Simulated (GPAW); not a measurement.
# Cost against accuracy in the optics of TiSi2 (Zhiqinite)

Aim: to see which settings the spectrum of TiSi2 (Zhiqinite) depends on, and what each costs. The cell comes from an older database entry, whose edges can differ from later determinations, mostly by under a per cent.

Main program and level: GPAW 26.7.0; DFT, PBE, plane-wave PAW (GPAW data sets), scalar-relativistic, RPA, optical limit.

Report form: the programs' logs are mostly left out.

The database entry behind the starting cell is an old determination (1939), so it need not match the best structure at ambient conditions.

## 1. Set-up

Symmetry: Fddd, No. 70, orthorhombic system. The conventional cell has a = 4.773 Å, b = 8.236 Å, c = 8.523 Å, α = 90.00°, β = 90.00°, γ = 90.00°. Nearest to Ti lie 10 Si at 2.54 to 2.75 Å. Nearest to Si lie 5 Ti at 2.54 to 2.75 Å and 5 Si at 2.54 to 2.75 Å. Farther neighbours are not listed.

## 2. Ground state

First the ground state: is it a metal or has it a gap?

This step: DFT, PBE, plane-wave PAW (GPAW data sets), scalar-relativistic, ground state (GPAW 26.7.0).

Input file gs.py:

```python
from ase import Atoms
from ase.dft.bandgap import bandgap
from gpaw import GPAW, PW, FermiDirac

atoms = Atoms(['Ti', 'Ti', 'Si', 'Si', 'Si', 'Si'],
              cell=[[0.00000000, 4.11800000, 4.26150000],
                    [2.38650000, 0.00000000, 4.26150000],
                    [2.38650000, 4.11800000, 0.00000000]],
              scaled_positions=[[0.50000000, 0.50000000, 0.50000000],
                                [0.75000000, 0.75000000, 0.75000000],
                                [0.83300000, 0.16700000, 0.83300000],
                                [0.16700000, 0.83300000, 0.16700000],
                                [0.41700000, 0.08300000, 0.41700000],
                                [0.08300000, 0.41700000, 0.08300000]],
              pbc=[True, True, True])
atoms.calc = GPAW(mode=PW(450), xc='PBE', kpts={'size': (6, 6, 6), 'gamma': True},
                  occupations=FermiDirac(0.05), maxiter=150, txt='gs.txt')
print('energy (eV)', atoms.get_potential_energy())
print('Fermi level (eV)', atoms.calc.get_fermi_level())
print('valence electrons', atoms.calc.get_number_of_electrons())
print('gap (eV)', bandgap(atoms.calc, output=None)[0])
print('direct gap (eV)', bandgap(atoms.calc, direct=True, output=None)[0])
atoms.calc.write('gs.gpw')
```

Run with:

```console
> OMP_NUM_THREADS=1 python gs.py
```

Wall time 88 s (1 thread of Arm Neoverse V2, shared host); peak memory 0.23 GiB.

This step gave:

```
energy       : -38.18 eV
Fermi energy : 9.861 eV
electrons    : 40
```

There are states at the Fermi level within the smearing, so the occupations stay smeared and the carriers get a Drude term.

## 3. Bands for the response

At the fixed density, many empty bands are solved on the mesh of the response, since the spectrum sums over them.

This step: DFT, PBE, plane-wave PAW (GPAW data sets), scalar-relativistic, bands at fixed density (GPAW 26.7.0).

Input file nscf.py:

```python
from ase.dft.bandgap import bandgap
from gpaw import GPAW, FermiDirac

calc = GPAW('gs.gpw').fixed_density(kpts={'size': (10, 10, 10), 'gamma': True}, nbands=60, convergence={'bands': 54},
                                    occupations=FermiDirac(0.05), txt='nscf.txt')
print('gap (eV)', bandgap(calc, output=None)[0])
print('direct gap (eV)', bandgap(calc, direct=True, output=None)[0])
calc.write('full.gpw', mode='all')
```

Run with:

```console
> OMP_NUM_THREADS=1 python nscf.py
```

Wall time 11 min (1 thread); peak memory 0.58 GiB.

## 4. Dielectric function, RPA

Local fields let the induced charge screen the field inside the cell, which as a rule lowers ε, most along directions where the density is uneven.

This step: DFT, PBE, plane-wave PAW (GPAW data sets), scalar-relativistic, RPA, optical limit (GPAW 26.7.0).

Input file df.py:

```python
from gpaw.response.df import DielectricFunction

df = DielectricFunction('full.gpw', frequencies={'type': 'nonlinear', 'domega0': 0.03, 'omega2': 8},
                        ecut=80,
                        eta=0.1,
                        nbands=54,
                        rate=0.05,
                        txt='df.txt')
for direction in ['x', 'y', 'z']:
    df.get_dielectric_function(xc='RPA', direction=direction, filename=f'df_{direction}.csv')
```

Run with:

```console
> OMP_NUM_THREADS=1 python df.py
```

The job ended after 2.9 min (1 thread; peak memory 0.73 GiB).

This step gave:

| Quantity | Value |
| --- | --- |
| centre of weight of the strongest loss peak in the window | 19.28 eV |

Sum at mesh points, not converged in k. Table of Im ε by photon energy; read off at these points:

```
photon energy (eV)   E ∥ x   E ∥ y   E ∥ z
              0.50    31.2    48.4    33.7
              1.00    15.7    27.8    26.5
              1.21    22.7    24.8    22.8
              1.50    20.9    16.9    21.7
              1.59    21.9    16.3    20.3
              2.00    17.0    20.3    17.9
              2.21    16.9    22.1    17.6
              2.50    15.2    17.7    15.7
              2.90    20.6    16.6    18.2
              3.00    20.2    16.6    18.5
              3.50    17.2    13.3    22.6
              4.00    18.6    14.6    24.3
              4.50    19.1    18.9    19.3
              4.79    20.4    20.7    19.7
              5.00    21.1    19.7    19.0
              5.50    18.7    17.5    14.8
              6.00    14.1    14.0    12.5
              6.50    9.19    9.88    10.2
              7.00    6.65    6.33    6.30
              7.50    4.88    4.47    4.58
              8.00    3.39    3.61    3.30
              8.50    2.46    2.57    2.49
              9.00    2.14    2.07    1.94
              9.50    1.76    1.64    1.58
             10.00    1.25    1.28    1.24
             10.50   0.961    1.15    1.15
             11.00   0.821   0.936   0.937
             11.50   0.720   0.868   0.846
             12.00   0.570   0.660   0.674
             12.50   0.456   0.530   0.579
             13.00   0.429   0.515   0.501
             13.50   0.352   0.436   0.449
             14.00   0.301   0.391   0.375
             14.50   0.282   0.334   0.329
             15.00   0.262   0.288   0.280
             15.50   0.221   0.240   0.224
             16.00   0.190   0.213   0.194
             16.50   0.168   0.179   0.173
             17.00   0.153   0.165   0.162
             17.50   0.131   0.145   0.150
             18.00   0.119   0.136   0.138
             18.50   0.109   0.129   0.115
             19.00   0.101   0.113   0.110
             19.50  0.0942   0.108  0.0963
             20.00  0.0840   0.111  0.0882
             20.50  0.0843   0.102  0.0846
             21.00  0.0745  0.0934  0.0776
             21.50  0.0743  0.0836  0.0671
             22.00  0.0676  0.0764  0.0591
             22.50  0.0576  0.0689  0.0505
             23.00  0.0464  0.0630  0.0415
             23.50  0.0419  0.0521  0.0347
             24.00  0.0438  0.0358  0.0274
             24.50  0.0390  0.0277  0.0276
```

The most distinct maxima of the Im ε (E ∥ x) lie at 1.21, 2.90 and 4.98 eV, the highest at 1.21 eV. 

## 5. Local-field cutoff, 20 eV

The size of the dielectric matrix is changed.

Input file df.py:

```python
from gpaw.response.df import DielectricFunction

df = DielectricFunction('full.gpw', frequencies={'type': 'nonlinear', 'domega0': 0.03, 'omega2': 8},
                        ecut=20,
                        eta=0.1,
                        nbands=54,
                        rate=0.05,
                        txt='df.txt')
for direction in ['z']:
    df.get_dielectric_function(xc='RPA', direction=direction, filename=f'df_{direction}.csv')
```

Run with:

```console
> OMP_NUM_THREADS=1 python df.py
```

Wall time 2.7 min (1 thread); peak memory 0.31 GiB.

Numbers from this step:

```
centre of weight of the main loss peak, E along z : 19.14 eV
```

The local-field cutoff is low, so local fields may not be converged.

The runs together. Im ε against photon energy; read off at these points:

```
photon energy (eV)  base run  local-field cutoff, 20 eV
                 1      26.5                       26.8
                 2      17.9                       18.3
                 3      18.5                       19.4
                 4      24.3                       25.7
                 5      19.0                       19.7
                 6      12.5                       12.2
                 7      6.30                       5.95
                 8      3.30                       3.14
                 9      1.94                       1.88
                10      1.24                       1.19
                11     0.937                      0.905
                12     0.674                      0.638
                13     0.501                      0.473
                14     0.375                      0.356
                15     0.280                      0.275
                16     0.194                      0.192
                17     0.162                      0.161
                18     0.138                      0.136
                19     0.110                      0.110
                20    0.0882                     0.0891
                21    0.0776                     0.0794
                22    0.0591                     0.0669
                23    0.0415                     0.0474
                24    0.0274                     0.0295
```

## 6. ALDA kernel

The adiabatic LDA kernel adds short-range exchange and correlation to the response; in crystals it binds no excitons.

This step: DFT, PBE, plane-wave PAW (GPAW data sets), scalar-relativistic, linear-response TDDFT with the ALDA kernel, optical limit (GPAW 26.7.0).

Input file df.py:

```python
from gpaw.response.df import DielectricFunction

df = DielectricFunction('full.gpw', frequencies={'type': 'nonlinear', 'domega0': 0.03, 'omega2': 8},
                        ecut=80,
                        eta=0.1,
                        nbands=54,
                        rate=0.05,
                        txt='df.txt')
for direction in ['x']:
    df.get_dielectric_function(xc='ALDA', direction=direction, filename=f'df_{direction}.csv')
```

Run with:

```console
> OMP_NUM_THREADS=1 python df.py
```

The job ended after 2.6 min (1 thread; peak memory 1.4 GiB).

Read-outs, printed or worked out from the files:

| Item | Value |
| --- | --- |
| centre of weight of the strongest loss peak in the window | 19.24 eV |

The Im ε has structure finer than the step of the table below, so its rows give means over 1 eV, whole bins alone (the curve runs from 0.305 to 24.8 eV). Peaks (eV: height): base run 1.2: 22.8, 2.9: 20.6, 5.0: 21.2; ALDA kernel 1.2: 23.0, 2.9: 21.1, 4.9: 22.0.

The runs together. The Im ε by photon energy; means over each step:

```csv
photon energy (eV),base run,ALDA kernel
1,19.6,19.7
2,18.0,18.2
3,18.6,19.0
4,18.4,19.2
5,20.1,20.8
6,14.1,14.0
7,6.59,6.43
8,3.56,3.44
9,2.16,2.09
10,1.27,1.22
11,0.833,0.800
12,0.579,0.549
13,0.409,0.389
14,0.305,0.291
15,0.255,0.242
16,0.189,0.179
17,0.150,0.143
18,0.119,0.113
19,0.102,0.0961
20,0.0864,0.0815
21,0.0770,0.0717
22,0.0677,0.0601
23,0.0482,0.0416
24,0.0421,0.0353
```

The centre of weight of the strongest loss peak goes from 19.3 to 19.2 eV, at about the same cost with the bands' step included (this step alone took 2.6 min, against 2.9 min). The two runs hold different numbers of directions, so their times don't compare closely.

## 7. What came out

```yaml
centre_of_weight_of_the_strongest_loss_peak_in_the_window_first_axis: 19.3 eV
```

What this shows: The centre of weight of the loss peak changes by under 1 % in “ALDA kernel”. The carriers' damping of 0.05 eV is typed, not computed; it shapes the response at the lowest energies. The curves end at 25 eV, about where the summed bands run out. In this version of GPAW the matrix elements of the optical limit are incomplete, which can lower ε − 1 by up to a tenth where first-row anions or d states rule, and shift it by more in d metals. GPAW's carrier term has the form −ωp²/(ω + i·rate)², which damps like twice the rate and fails at low energy, so the curves leave the lowest energies out. In the base run the sum runs over mesh points 0.17 Å⁻¹ apart with no interpolation, so peaks are partly noise of the mesh, and the Drude plasma energy, a sum over the Fermi surface, isn't converged.

[Machine, clock and banner lines and Python warnings are left out of the logs.]

[Logs are printed without paths, hosts, clocks, repeated set-up lines and the standing remarks that a program may print on its own settings, such as how far it seeks lower states.]

[Hosts, paths, dates, database ids (printed as entryN), source tags and the programs' standing remarks are cut or masked in the printed files.]
